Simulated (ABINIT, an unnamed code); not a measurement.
# Quasiparticle gap of Sr3AsN (Pm-3m) in ABINIT

Wanted: ground state, empty states, screening and self-energy for Sr3AsN (Pm-3m).

Calculated with ABINIT 10.8.3; PBEsol and many-body steps on it, plane waves.

Report form: the programs' logs are mostly left out.

**1. Set-up**

The structure is cubic, space group Pm-3m (No. 221). The conventional cell has a = 5.096 Å, b = 5.096 Å, c = 5.096 Å, α = 90.00°, β = 90.00°, γ = 90.00°. Nearest to Sr lie 2 N at 2.55 Å and 4 As at 3.60 Å and 8 Sr at 3.60 Å. As has 12 Sr at 3.60 Å nearest. Nearest to N lie 6 Sr at 2.55 Å. Farther neighbours and most contacts between anions are not listed.

The cell and positions are those that the Materials Project relaxed with its own functionals (PBE, PBE+U or r2SCAN), kept fixed.

**2. Ground state**

This step: ABINIT 10.8.3; DFT, PBEsol, plane waves, norm-conserving pseudopotentials.

The ground-state density comes first.

File run.abi:

```
acell 3*1.0 Angstrom
rprim 
  5.095669390000 0.000000000000 0.000000000000
  0.000000000000 5.095669390000 0.000000000000
  0.000000000000 0.000000000000 5.095669390000
ntypat 3
znucl 38 33 7
natom 5
typat 1 1 1 2 3
xred 
  0.000000000000 0.500000000000 0.500000000000
  0.500000000000 0.000000000000 0.500000000000
  0.500000000000 0.500000000000 0.000000000000
  0.000000000000 0.000000000000 0.000000000000
  0.500000000000 0.500000000000 0.500000000000
pp_dirpath "pseudos"
pseudos "Sr.upf, As.upf, N.upf"
ecut 44
ngkpt 4 4 4
nshiftk 1
shiftk 0 0 0
kptopt 1
chksymbreak 0
nband 35
occopt 1
tolvrs 1e-10
nstep 60
prtwf 0
optforces 0
optstress 0
indata_prefix "in"
outdata_prefix "out"
tmpdata_prefix "tmp"
```

Run with:

```console
$ OMP_NUM_THREADS=1 mpirun -n 4 abinit run.abi > log
```

Wall time 74 s (4 MPI ranks of AMD EPYC 7R32 (Zen 2), shared host); peak memory 0.63 GiB; 4.9 min of CPU time.

Numbers from this step:

```yaml
total_energy: -11379.2635 eV
gap: 0.4030 eV
k_of_the_valence_top: 0, 0, 0
k_of_the_conduction_bottom: 0, 0, 0
least_direct_gap: 0.4030 eV
```

The gap is direct, at Γ.

**3. Bands along the symmetry lines**

Levels along a band path, at the cheap level, show where the edges lie and whether the meshes to come will hold them.

File run.abi:

```
acell 3*1.0 Angstrom
rprim 
  5.095669390000 0.000000000000 0.000000000000
  0.000000000000 5.095669390000 0.000000000000
  0.000000000000 0.000000000000 5.095669390000
ntypat 3
znucl 38 33 7
natom 5
typat 1 1 1 2 3
xred 
  0.000000000000 0.500000000000 0.500000000000
  0.500000000000 0.000000000000 0.500000000000
  0.500000000000 0.500000000000 0.000000000000
  0.000000000000 0.000000000000 0.000000000000
  0.500000000000 0.500000000000 0.500000000000
pp_dirpath "pseudos"
pseudos "Sr.upf, As.upf, N.upf"
ecut 44
iscf -2
irdden 1
kptopt 0
nkpt 50
kpt 
  0.00000000 0.00000000 0.00000000
  0.00000000 0.06250000 0.00000000
  0.00000000 0.12500000 0.00000000
  0.00000000 0.18750000 0.00000000
  0.00000000 0.25000000 0.00000000
  0.00000000 0.31250000 0.00000000
  0.00000000 0.37500000 0.00000000
  0.00000000 0.43750000 0.00000000
  0.00000000 0.50000000 0.00000000
  0.06250000 0.50000000 0.00000000
  0.12500000 0.50000000 0.00000000
  0.18750000 0.50000000 0.00000000
  0.25000000 0.50000000 0.00000000
  0.31250000 0.50000000 0.00000000
  0.37500000 0.50000000 0.00000000
  0.43750000 0.50000000 0.00000000
  0.50000000 0.50000000 0.00000000
  0.43750000 0.43750000 0.00000000
  0.37500000 0.37500000 0.00000000
  0.31250000 0.31250000 0.00000000
  0.25000000 0.25000000 0.00000000
  0.18750000 0.18750000 0.00000000
  0.12500000 0.12500000 0.00000000
  0.06250000 0.06250000 0.00000000
  0.00000000 0.00000000 0.00000000
  0.06250000 0.06250000 0.06250000
  0.12500000 0.12500000 0.12500000
  0.18750000 0.18750000 0.18750000
  0.25000000 0.25000000 0.25000000
  0.31250000 0.31250000 0.31250000
  0.37500000 0.37500000 0.37500000
  0.43750000 0.43750000 0.43750000
  0.50000000 0.50000000 0.50000000
  0.43750000 0.50000000 0.43750000
  0.37500000 0.50000000 0.37500000
  0.31250000 0.50000000 0.31250000
  0.25000000 0.50000000 0.25000000
  0.18750000 0.50000000 0.18750000
  0.12500000 0.50000000 0.12500000
  0.06250000 0.50000000 0.06250000
  0.00000000 0.50000000 0.00000000
  0.50000000 0.50000000 0.50000000
  0.50000000 0.50000000 0.43750000
  0.50000000 0.50000000 0.37500000
  0.50000000 0.50000000 0.31250000
  0.50000000 0.50000000 0.25000000
  0.50000000 0.50000000 0.18750000
  0.50000000 0.50000000 0.12500000
  0.50000000 0.50000000 0.06250000
  0.50000000 0.50000000 0.00000000
istwfk *1
nband 36
nbdbuf 2
tolwfr 1e-08
nstep 40
prtwf 0
prtvol 0
indata_prefix "in"
outdata_prefix "out"
tmpdata_prefix "tmp"
```

Wall time 2.1 min (4 MPI ranks); peak memory 0.75 GiB.

This step gave:

```
gap                        : 0.4030 eV
k of the valence top       : 0, 0, 0
k of the conduction bottom : 0, 0, 0
least direct gap           : 0.4030 eV
```

The gap is 0.403 eV, as in the run before at this level.

Electronic bands along the path, in eV, zero at the top of the highest filled band:

| point | band 26 | band 27 | band 28 | band 29 | band 30 | band 31 | band 32 | band 33 |
| --- | --- | --- | --- | --- | --- | --- | --- | --- |
| Γ | -0.89 | 0.00 | 0.00 | 0.00 | 0.40 | 0.45 | 0.45 | 1.40 |
| halfway | -1.06 | -1.06 | -0.36 | -0.36 | 0.95 | 0.98 | 1.63 | 2.28 |
| X | -1.23 | -1.23 | -0.54 | -0.54 | 1.74 | 1.78 | 2.00 | 3.07 |
| halfway | -1.38 | -1.36 | -1.22 | -0.71 | 2.20 | 2.51 | 2.68 | 3.07 |
| M | -1.52 | -1.52 | -1.48 | -0.85 | 2.49 | 3.10 | 3.10 | 3.23 |
| halfway | -1.21 | -1.19 | -0.91 | -0.57 | 1.42 | 1.95 | 2.09 | 2.27 |
| Γ | -0.89 | 0.00 | 0.00 | 0.00 | 0.40 | 0.45 | 0.45 | 1.40 |
| halfway | -1.78 | -1.19 | -1.12 | -1.12 | 2.01 | 2.01 | 2.15 | 3.16 |
| R | -2.49 | -1.43 | -1.43 | -1.43 | 2.11 | 2.11 | 2.11 | 2.78 |
| halfway | -1.58 | -1.48 | -1.36 | -1.28 | 2.50 | 2.59 | 2.71 | 2.94 |
| X | -1.23 | -1.23 | -0.54 | -0.54 | 1.74 | 1.78 | 2.00 | 3.07 |
| jump to R | -2.49 | -1.43 | -1.43 | -1.43 | 2.11 | 2.11 | 2.11 | 2.78 |
| halfway | -1.74 | -1.52 | -1.52 | -1.46 | 2.36 | 2.64 | 2.64 | 3.09 |
| M | -1.52 | -1.52 | -1.48 | -0.85 | 2.49 | 3.10 | 3.10 | 3.23 |

**4. Empty states on the mesh, 2×2×2 mesh, 267 bands**

The sums over transitions need many empty states on a uniform mesh; this step solves for them.

File run.abi:

```
acell 3*1.0 Angstrom
rprim 
  5.095669390000 0.000000000000 0.000000000000
  0.000000000000 5.095669390000 0.000000000000
  0.000000000000 0.000000000000 5.095669390000
ntypat 3
znucl 38 33 7
natom 5
typat 1 1 1 2 3
xred 
  0.000000000000 0.500000000000 0.500000000000
  0.500000000000 0.000000000000 0.500000000000
  0.500000000000 0.500000000000 0.000000000000
  0.000000000000 0.000000000000 0.000000000000
  0.500000000000 0.500000000000 0.500000000000
pp_dirpath "pseudos"
pseudos "Sr.upf, As.upf, N.upf"
ecut 44
ngkpt 2 2 2
nshiftk 1
shiftk 0 0 0
kptopt 1
chksymbreak 0
iscf -2
irdden 1
istwfk *1
nband 267
nbdbuf 24
tolwfr 1e-09
nstep 60
prtvol 0
indata_prefix "in"
outdata_prefix "out"
tmpdata_prefix "tmp"
```

Run time: 3.5 min. Hardware: 4 MPI ranks; peak memory 0.63 GiB.

Numbers from this step:

```
gap                                                           : 0.4030 eV
k of the valence top                                          : 0, 0, 0
k of the conduction bottom                                    : 0, 0, 0
least direct gap                                              : 0.4030 eV
k points computed                                             : 4
lowest point of the top converged band, above the valence top : 69.5428 eV
```

On this mesh the gap is 0.403 eV.

**5. Screening, 2×2×2 mesh, 243 bands, screening to 176.9 eV**

The RPA dielectric matrix is built and inverted for each q.

This step: RPA screening on PBEsol, plane waves, norm-conserving pseudopotentials.

run.abi: that of step 4 with these lines changed.

```diff
@@ -23,10 +23,11 @@
 chksymbreak 0
-iscf -2
-irdden 1
 istwfk *1
-nband 267
-nbdbuf 24
-tolwfr 1e-09
-nstep 60
-prtvol 0
+occopt 1
+irdwfk 1
+optdriver 3
+nband 243
+ecuteps 6.5
+inclvkb 2
+awtr 1
+symchi 1
 indata_prefix "in"
```

Wall time 2 min (4 MPI ranks); peak memory 2.3 GiB; 8 min of CPU time.

This step gave:

| Property | Result |
| --- | --- |
| ε∞ with local fields, on this mesh, along the program's q direction | 173.5 |
| the same without local fields | 191.6 |
| plasma frequency | 24.59 eV |
| plane waves in the screening matrix | 739 |

Local fields lower ε∞ by 9 %. The value itself is an artefact of the mesh, where one narrow direct gap carries too much weight.

**6. Self-energy, 2×2×2 mesh, 243 bands, screening to 176.9 eV**

The self-energy is evaluated for the states that the input lists, and the levels follow from it, in one-shot runs by the linearised quasiparticle equation.

This step: G0W0 on PBEsol, plane waves, norm-conserving pseudopotentials.

run.abi: that of step 5 with these lines changed.

```diff
@@ -26,8 +26,15 @@
 irdwfk 1
-optdriver 3
+optdriver 4
 nband 243
+gwcalctyp 0
+ecutsigx 44
+symsigma 1
+nkptgw 1
+kptgw 
+  0.0000000000 0.0000000000 0.0000000000
+bdgw 
+  27 32
 ecuteps 6.5
-inclvkb 2
-awtr 1
-symchi 1
+irdscr 1
+ppmodel 1
 indata_prefix "in"
```

Wall time 47 s (4 MPI ranks); peak memory 2.4 GiB; 3.1 min of CPU time.

This step gave:

| Quantity | Value |
| --- | --- |
| G0W0 gap on the points computed | 0.617 eV |
| starting gap on the mesh | 0.4030 eV |
| k of the valence top | 0, 0, 0 |
| k of the conduction bottom | 0, 0, 0 |
| Z at the valence top | 0.746 |
| Z at the conduction bottom | 0.806 |
| least direct G0W0 gap on the computed points | 0.617 eV |

The gap on the mesh goes from 0.40 eV to 0.62 eV, a correction of +0.21 eV.

Limits: finite bands, cutoff and mesh; no spin-orbit coupling; coarse k mesh. v1 is the top filled band, c1 the lowest empty one. Levels before and after the correction, in eV, zero at the valence-band top of each column:

|  | conduction bottom | valence top |
| --- | --- | --- |
| Kohn-Sham | 0.40 | 0.00 |
| G0W0 | 0.62 | 0.00 |

|  | level | energy (eV) |
| --- | --- | --- |
| Kohn-Sham | Γ v3-v1 | 0.000 |
| Kohn-Sham | Γ c1 | 0.403 |
| Kohn-Sham | Γ c2-c3 | 0.446 |
| G0W0 | Γ v3-v1 | 0.000 |
| G0W0 | Γ c1 | 0.625 |
| G0W0 | Γ c2-c3 | 0.617 |

**7. Where the time went**

Times are wall times on 4 MPI ranks of AMD EPYC 7R32 (Zen 2), shared host, good to a factor of about two.

| step | time | share | memory (GiB) |
| --- | --- | --- | --- |
| ground state | 74 s | 13 % | 0.63 |
| bands along the symmetry lines | 2.1 min | 22 % | 0.75 |
| empty states on the mesh | 3.5 min | 37 % | 0.63 |
| screening | 2 min | 21 % | 2.3 |
| self-energy | 47 s | 8 % | 2.4 |

**8. Summary of results**

```
PBEsol gap           : 0.40 eV, direct
G0W0 gap on the mesh : 0.62 eV
GW settings          : 2×2×2 mesh, 243 bands, screening to 176.9 eV, Godby-Needs plasmon pole
known limits         : not at the basis limit; screening runs away on this mesh; no spin-orbit coupling; coarse k mesh
```

What this shows: G0W0 moves the gap on the mesh from 0.40 eV to 0.62 eV (+0.21 eV), with Z of 0.75 and 0.81 at the edges. Local fields lower the RPA ε∞ on this mesh from 191.56 to 173.55; a Γ-centred mesh this coarse tends to raise both, most where the direct gap is narrow, while a short band sum lowers them. Only 1 of the mesh's irreducible points was corrected, so a valley elsewhere could overtake. The dearest step here is «empty states on the mesh». Bands and cutoff are finite, so the gap is not at the basis limit. The miss can reach some tenths of an eV and take either sign; the mesh is an error of its own. In the G0W0 run levels were corrected at 1 k point alone, so a gap called «on the mesh» is the least over those, and an edge elsewhere would be missed. The 2×2×2 mesh is coarse for this cell, which bears on the long-range parts of exchange and screening. On this mesh the RPA ε∞ passes 90, more than nearly any semiconductor shows; a coarse mesh does this where one point with a narrow direct gap carries much weight. The screening is then too strong, and the G0W0 gap should not be taken as the material's. The many-body steps are scalar-relativistic: spin-orbit coupling is not in them.

[Paths, hosts, dates, memory and timing lines, banners, echoed tables and standing remarks are left out of the program output.]

[Logs are printed without paths, hosts, clocks, repeated set-up lines and the standing remarks that a program may print on its own settings, such as how far it seeks lower states.]

[Runs of the session that timed out or met a known fault of the program may be left out.]

[Hosts, paths, dates, database ids (printed as entryN), source tags and the programs' standing remarks are cut or masked in the printed files.]

[G0W0 gaps are taken among the corrected bands and points alone; a level outside them can change the order at an edge.]

[Where the unnamed code stands beside ABINIT at settings called matched, ABINIT's density can come from a denser mesh and the files from another edition; pairs whose starting gaps differed by over 0.03 eV were left out, so agreement reads better than it is.]
